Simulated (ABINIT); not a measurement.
# Ta (Im-3m): phonons and their coupling to the electrons, part 4 of 5

Wanted: the coupling constant λ of Ta (Im-3m) at ambient pressure.

ABINIT 10.8.3; DFT PBE, scalar-relativistic, plane waves, PseudoDojo norm-conserving pseudopotentials.

So far. Step 7 (Dispersion): All branches are real along the path. Step 8 (Density of states): At 300 K the heat capacity has reached 97 % of the Dulong-Petit value. The relaxed cell has a = 3.320 Å (conventional setting).

### Step 10. Coupling on the Fermi surface

The double-delta sum over the Fermi surface is done by tetrahedra, which need no width.

Input file eph.abi:

```
# electron-phonon driver
optdriver 7
eph_task 1
getwfk_filepath "nscfo_WFK"
getddb_filepath "all_DDB"
getdvdb_filepath "all_DVDB"
ddb_ngqpt 4 4 4
eph_intmeth 2
eph_fsewin 0.15
symdynmat 0
dipdip 0
dipquad 0
quadquad 0
ph_ngqpt 12 12 12
ph_nqshift 1
ph_qshift 0.0 0.0 0.0
ph_intmeth 1
ph_smear 3.0 meV
ph_ndivsm 8
ph_nqpath 6
ph_qpath 
    0.0 0.0 0.0
    0.5 -0.5 0.5
    0.0 0.0 0.5
    0.0 0.0 0.0
    0.25 0.25 0.25
    0.5 -0.5 0.5
prtphdos 0

# basis, mesh and filling
ecut 25.0
ngkpt 36 36 36
nshiftk 1
shiftk 0.0 0.0 0.0
istwfk *1
occopt 7
tsmear 0.01
nband 12
nstep 100
diemac 1000000.0
prtebands 0
prtgsr 0

# cell and atoms
acell 3*1.0 Angstrom
rprim 
    -1.659815452 1.659815452 1.659815452
    1.659815452 -1.659815452 1.659815452
    1.659815452 1.659815452 -1.659815452
ntypat 1
znucl 73
natom 1
typat 1
xred 
    0.0 0.0 0.0
pp_dirpath "./pseudo"
pseudos "Ta.upf"
```

Started as:

```
mrgdv merge all_DVDB dfpt_gammao_POT1 dfpt_qo_DS1_POT1 dfpt_qo_DS1_POT2 dfpt_qo_DS2_POT1 dfpt_qo_DS2_POT2 dfpt_qo_DS3_POT1 dfpt_qo_DS3_POT3 dfpt_qo_DS4_POT1 dfpt_qo_DS5_POT1 dfpt_qo_DS6_POT1 dfpt_qo_DS6_POT3 dfpt_qo_DS7_POT1
OMP_NUM_THREADS=1 mpirun -n 4 abinit eph.abi > eph.log
```

eph.abo, the main output file:

```text
[banners, grids, parts of the stress and lines that vanish by symmetry left out]
- input  file    -> eph.abi
- output file    -> eph.abo
- root for input  files -> ephi
- root for output files -> epho

 Symmetries : space group Im -3 m (#229); Bravais cI (body-center cubic)
================================================================================
 Values of the parameters that define the memory need of the present run
     intxc =       0    ionmov =       0      iscf =       7    lmnmax =       8
     lnmax =       8     mgfft =      27  mpssoang =       4    mqgrid =    3001
     natom =       1  nloc_mem =       1    nspden =       1   nspinor =       1
    nsppol =       1      nsym =      48    n1xccc =    2501    ntypat =       1
    occopt =       7   xclevel =       2
-    mband =          12        mffmem =           1         mkmem =         310
       mpw =         749          nfft =       19683          nkpt =        1240
================================================================================
================================================================================

--------------------------------------------------------------------------------
------------- Echo of variables that govern the present computation ------------
--------------------------------------------------------------------------------
-
- outvars: echo of selected default values
-   iomode0 =  0 , fftalg0 =312 , wfoptalg0 =  0
-
- outvars: echo of global parameters not present in the input file
-  max_nthreads =    1
-
 -outvars: echo values of preprocessed input variables --------
            acell      1.8897261259E+00  1.8897261259E+00  1.8897261259E+00 Bohr
              amu      1.80947900E+02
        ddb_ngqpt        4    4    4
           dipdip           0
          dipquad           0
             ecut      2.50000000E+01 Hartree
       eph_fsewin      1.50000000E-01 Hartree
-          fftalg         312
           istwfk        1    0    0    0    0    0    0    0    0    0
                         0    0    0    0    0    0    0    0    1    0
                         0    0    0    0    0    0    0    0    0    0
                         0    0    0    0    0    0    0    0    0    0
                         0    0    0    0    0    0    0    0    0    0
                       outvar_i_n : Printing only first  50 k-points.
              ixc     -101130
              kpt      0.00000000E+00  0.00000000E+00  0.00000000E+00
                       2.77777778E-02  0.00000000E+00  0.00000000E+00
                       5.55555556E-02  0.00000000E+00  0.00000000E+00
                       8.33333333E-02  0.00000000E+00  0.00000000E+00
                       [...]
                       outvar_i_n : Printing only first  50 k-points.
         kptrlatt       36    0    0      0   36    0      0    0   36
          kptrlen      1.95578810E+02
P           mkmem         310
            natom           1
            nband          12
            ngfft          27      27      27
             nkpt        1240
            nstep         100
             nsym          48
           ntypat           1
              occ      2.000000  2.000000  2.000000  2.000000  2.000000  2.000000
                       1.000000  0.000000  0.000000  0.000000  0.000000  0.000000
                       2.000000  2.000000  2.000000  2.000000  2.000000  2.000000
                       1.000000  0.000000  0.000000  0.000000  0.000000  0.000000
                       [...]
                       prtocc : prtvol=0, do not print more k-points.
           occopt           7
        optdriver           7
       ph_intmeth        1
        ph_ndivsm           8
         ph_ngqpt       12   12   12
        ph_nqpath           6
         ph_smear      1.10247967E-04 Hartree
        prtebands           0
           prtgsr           0
         prtphdos           0
         quadquad           0
            rprim     -1.6598154520E+00  1.6598154520E+00  1.6598154520E+00
                       1.6598154520E+00 -1.6598154520E+00  1.6598154520E+00
                       1.6598154520E+00  1.6598154520E+00 -1.6598154520E+00
          spgroup         229
        symdynmat        0
           symrel      1  0  0   0  1  0   0  0  1      -1  0  0   0 -1  0   0  0 -1
                      -1 -1 -1   0  0  1   0  1  0       1  1  1   0  0 -1   0 -1  0
                       0  1  0   1  0  0  -1 -1 -1       0 -1  0  -1  0  0   1  1  1
                       0  0  1  -1 -1 -1   1  0  0       0  0 -1   1  1  1  -1  0  0
                       [...]
            typat      1
              wtk        0.00002    0.00026    0.00026    0.00026    0.00026    0.00026
                         0.00026    0.00026    0.00026    0.00026    0.00026    0.00026
                         0.00026    0.00026    0.00026    0.00026    0.00026    0.00026
                         0.00013    0.00051    0.00103    0.00103    0.00103    0.00103
                       [...]
                       outvars : Printing only first  50 k-points.
            znucl       73.00000

================================================================================

 chkinp: Checking input parameters for consistency.

================================================================================
== DATASET  1 ==================================================================
-   mpi_nproc: 4, omp_nthreads: 1 (-1 if OMP is not activated)

--- !DatasetInfo
iteration_state: {dtset: 1, }
dimensions: {natom: 1, nkpt: 1240, mband: 12, nsppol: 1, nspinor: 1, nspden: 1, mpw: 749, }
cutoff_energies: {ecut:  25.0, pawecutdg:  -1.0, }
electrons: {nelect:   1.30000000E+01, charge:   0.00000000E+00, occopt:   7.00000000E+00, tsmear:   1.00000000E-02, }
meta: {optdriver: 7, eph_task: 1, }
...

 mkfilename: getwfk from: nscfo_WFK

 mkfilename: getddb from: all_DDB

 mkfilename: getdvdb from: all_DVDB

- Reading GS states from WFK file: nscfo_WFK
- Reading DDB from file: all_DDB
- Reading DVDB from file: all_DVDB

  ==== Info on the Cryst% object ====
 Real(R)+Recip(G) space primitive vectors, cartesian coordinates (Bohr,Bohr^-1):
 R(1)= -3.1365966  3.1365966  3.1365966  G(1)=  0.0000000  0.1594084  0.1594084
 R(2)=  3.1365966 -3.1365966  3.1365966  G(2)=  0.1594084  0.0000000  0.1594084
 R(3)=  3.1365966  3.1365966 -3.1365966  G(3)=  0.1594084  0.1594084  0.0000000
 Unit cell volume ucvol=  1.2343434E+02 bohr^3
 Angles (23,13,12)=  1.09471221E+02  1.09471221E+02  1.09471221E+02 degrees
 Time-reversal symmetry is present
 Reduced atomic positions [iatom, xred, symbol]:
    1)    0.0000000  0.0000000  0.0000000  Ta

 DDB file with 8 blocks has been read.
- Cannot find dielectric tensor and Born effective charges in DDB file: all_DDB
 Values initialized with zeros.
- Cannot find quadrupole tensor in DDB file: all_DDB
 Values initialized with zeros.
       Homogeneous q point set in the B.Z.
 Grid q points  :       64
  1)   0.00000000E+00  0.00000000E+00  0.00000000E+00
  2)   2.50000000E-01  0.00000000E+00  0.00000000E+00
  3)   5.00000000E-01  0.00000000E+00  0.00000000E+00
  4)  -2.50000000E-01  0.00000000E+00  0.00000000E+00
  5)   0.00000000E+00  2.50000000E-01  0.00000000E+00
  6)   2.50000000E-01  2.50000000E-01  0.00000000E+00
  7)   5.00000000E-01  2.50000000E-01  0.00000000E+00
  8)  -2.50000000E-01  2.50000000E-01  0.00000000E+00
  9)   0.00000000E+00  5.00000000E-01  0.00000000E+00
 10)   2.50000000E-01  5.00000000E-01  0.00000000E+00
 11)   5.00000000E-01  5.00000000E-01  0.00000000E+00
 12)  -2.50000000E-01  5.00000000E-01  0.00000000E+00
 13)   0.00000000E+00 -2.50000000E-01  0.00000000E+00
 14)   2.50000000E-01 -2.50000000E-01  0.00000000E+00
[...]
58)   2.50000000E-01  5.00000000E-01 -2.50000000E-01
 59)   5.00000000E-01  5.00000000E-01 -2.50000000E-01
 60)  -2.50000000E-01  5.00000000E-01 -2.50000000E-01
 61)   0.00000000E+00 -2.50000000E-01 -2.50000000E-01
 62)   2.50000000E-01 -2.50000000E-01 -2.50000000E-01
 63)   5.00000000E-01 -2.50000000E-01 -2.50000000E-01
 64)  -2.50000000E-01 -2.50000000E-01 -2.50000000E-01

 The interatomic forces have been obtained

--- Pseudopotential description ------------------------------------------------
- pspini: atom type   1  psp file is ./pseudo/Ta.upf

   2.81919910E+02                                ecore*ucvol(ha*bohr**3)
--------------------------------------------------------------------------------

 Linear tetrahedron method.
 Mesh step:  10.0 (meV) with npts: 9509
 From emin: -59.2 to emax:  35.9 (eV)
 Number of k-points in the IBZ: 1240
 Fermi level:   1.33309531E+01 (eV)
 Total electron DOS at Fermi level in states/eV:   1.33890289E+00
 Total number of electrons at eF:   13.0

- Writing electron DOS to file: epho_EDOS

 ==== Fermi surface info ====
 FS integration done with tetrahedron method
 Total number of k-points in the full mesh: 46656
 For spin: 1
    Number of BZ k-points close to the Fermi surface: 46656 [100.0 %]
    Maximum number of bands crossing the Fermi level: 6
    min band: 5
    Max band: 10

 q-point =    0.000000E+00    0.000000E+00    0.000000E+00
 Mode number    Frequency (Ha)  Linewidth (Ha)  Lambda(q,n)
    1        0.000000E+00    0.000000E+00    0.000000E+00
    2        0.000000E+00    0.000000E+00    0.000000E+00
    3        0.000000E+00    0.000000E+00    0.000000E+00

 q-point =    2.500000E-01    0.000000E+00    0.000000E+00
 Mode number    Frequency (Ha)  Linewidth (Ha)  Lambda(q,n)
    1        2.668800E-04    3.126067E-06    3.834570E-01
    2        3.435679E-04    2.575454E-06    1.906246E-01
    3        5.075084E-04    1.472030E-05    4.993219E-01

 q-point =    5.000000E-01    0.000000E+00    0.000000E+00
 Mode number    Frequency (Ha)  Linewidth (Ha)  Lambda(q,n)
    1        3.978816E-04    4.270932E-06    2.357031E-01
    2        6.217714E-04    1.519718E-05    3.434407E-01
    3        6.418209E-04    4.665292E-06    9.894674E-02

 q-point =    2.500000E-01    2.500000E-01    0.000000E+00
 Mode number    Frequency (Ha)  Linewidth (Ha)  Lambda(q,n)
    1        4.108659E-04    5.555258E-06    2.875110E-01
    2        4.641436E-04    8.540501E-06    3.463611E-01
    3        6.609999E-04    6.861707E-06    1.372081E-01

 q-point =    2.500000E-01    2.500000E-01    2.500000E-01
 Mode number    Frequency (Ha)  Linewidth (Ha)  Lambda(q,n)
    1        5.418124E-04    1.506819E-05    4.484495E-01
    2        5.418124E-04    1.506819E-05    4.484495E-01
[...]
q-point =   -2.500000E-01    2.500000E-01    2.500000E-01
 Mode number    Frequency (Ha)  Linewidth (Ha)  Lambda(q,n)
[...]
3        6.355656E-04    1.181334E-05    2.555067E-01

 q-point =    5.000000E-01    5.000000E-01    2.500000E-01
 Mode number    Frequency (Ha)  Linewidth (Ha)  Lambda(q,n)
    1        5.162600E-04    1.421481E-05    4.659662E-01
    2        6.377906E-04    1.122832E-05    2.411621E-01
    3        6.937306E-04    3.946092E-06    7.163676E-02

 q-point =    5.000000E-01    5.000000E-01    5.000000E-01
 Mode number    Frequency (Ha)  Linewidth (Ha)  Lambda(q,n)
    1        7.443077E-04    1.742341E-06    2.747758E-02
    2        7.443077E-04    1.742342E-06    2.747759E-02
    3        7.443077E-04    2.580521E-06    4.069610E-02

 lambda=   0.8272

== END DATASET(S) ==============================================================
================================================================================

 -outvars: echo values of variables after computation
            acell      1.8897261259E+00  1.8897261259E+00  1.8897261259E+00 Bohr
           etotal      0.0000000000E+00
            fcart      0.0000000000E+00  0.0000000000E+00  0.0000000000E+00
           strten      0.0000000000E+00  0.0000000000E+00  0.0000000000E+00
================================================================================
```

The job ended after 7.3 min (4 MPI ranks of AMD EPYC 9R14 (Zen 4), shared host).

This step gave:

* electron-phonon coupling constant: 0.8272
* density of states at the Fermi level: 1.339 states/eV/cell
* logarithmic mean frequency weighted by the coupling: 149.6 K

Couplings of single modes at the solved wavevectors; frequencies and widths converted from Hartree. Mode couplings:

```tsv
q (fractions)	mode	frequency (cm⁻¹)	lambda	linewidth (GHz)
0.25 0 0	1	58.6	0.3835	20.57
0.25 0 0	2	75.4	0.1906	16.95
0.25 0 0	3	111.4	0.4993	96.85
0.5 0 0	1	87.3	0.2357	28.1
0.5 0 0	2	136.5	0.3434	99.99
0.5 0 0	3	140.9	0.0989	30.7
0.25 0.25 0	1	90.2	0.2875	36.55
0.25 0.25 0	2	101.9	0.3464	56.19
0.25 0.25 0	3	145.1	0.1372	45.15
0.25 0.25 0.25	1	118.9	0.4484	99.14
0.25 0.25 0.25	2	118.9	0.4484	99.14
0.25 0.25 0.25	3	118.9	0.4444	98.25
-0.25 0.25 0.25	1	104.3	0.3192	54.3
-0.25 0.25 0.25	2	104.3	0.319	54.27
-0.25 0.25 0.25	3	139.5	0.2555	77.73
0.5 0.5 0.25	1	113.3	0.466	93.53
0.5 0.5 0.25	2	140	0.2412	73.88
0.5 0.5 0.25	3	152.3	0.0716	25.96
0.5 0.5 0.5	1	163.4	0.0275	11.46
0.5 0.5 0.5	2	163.4	0.0275	11.46
0.5 0.5 0.5	3	163.4	0.0407	16.98
```

ω_log is not in the output file: it is worked out here from the mode couplings with the weights of the stars. The run also writes an interpolated α²F; it is smeared by 3 meV, which distorts soft spectra, and is not used here.

λ sums to 0.83 on the q mesh, where the acoustic modes at Γ count as zero; the strongest single coupling, 0.50, is that of mode 3 at q = (0.25 0 0) (the Gaussian sums give totals of 0.89 and 0.92).

(Part 4 of 5 ends here.)

[Host names and launcher messages were left out of these logs when they were recorded.]

[Logs are printed without paths, hosts, clocks, repeated set-up lines and the standing remarks that a program may print on its own settings, such as how far it seeks lower states.]

[Hosts, paths, dates, database ids (printed as entryN), source tags and the programs' standing remarks are cut or masked in the printed files.]
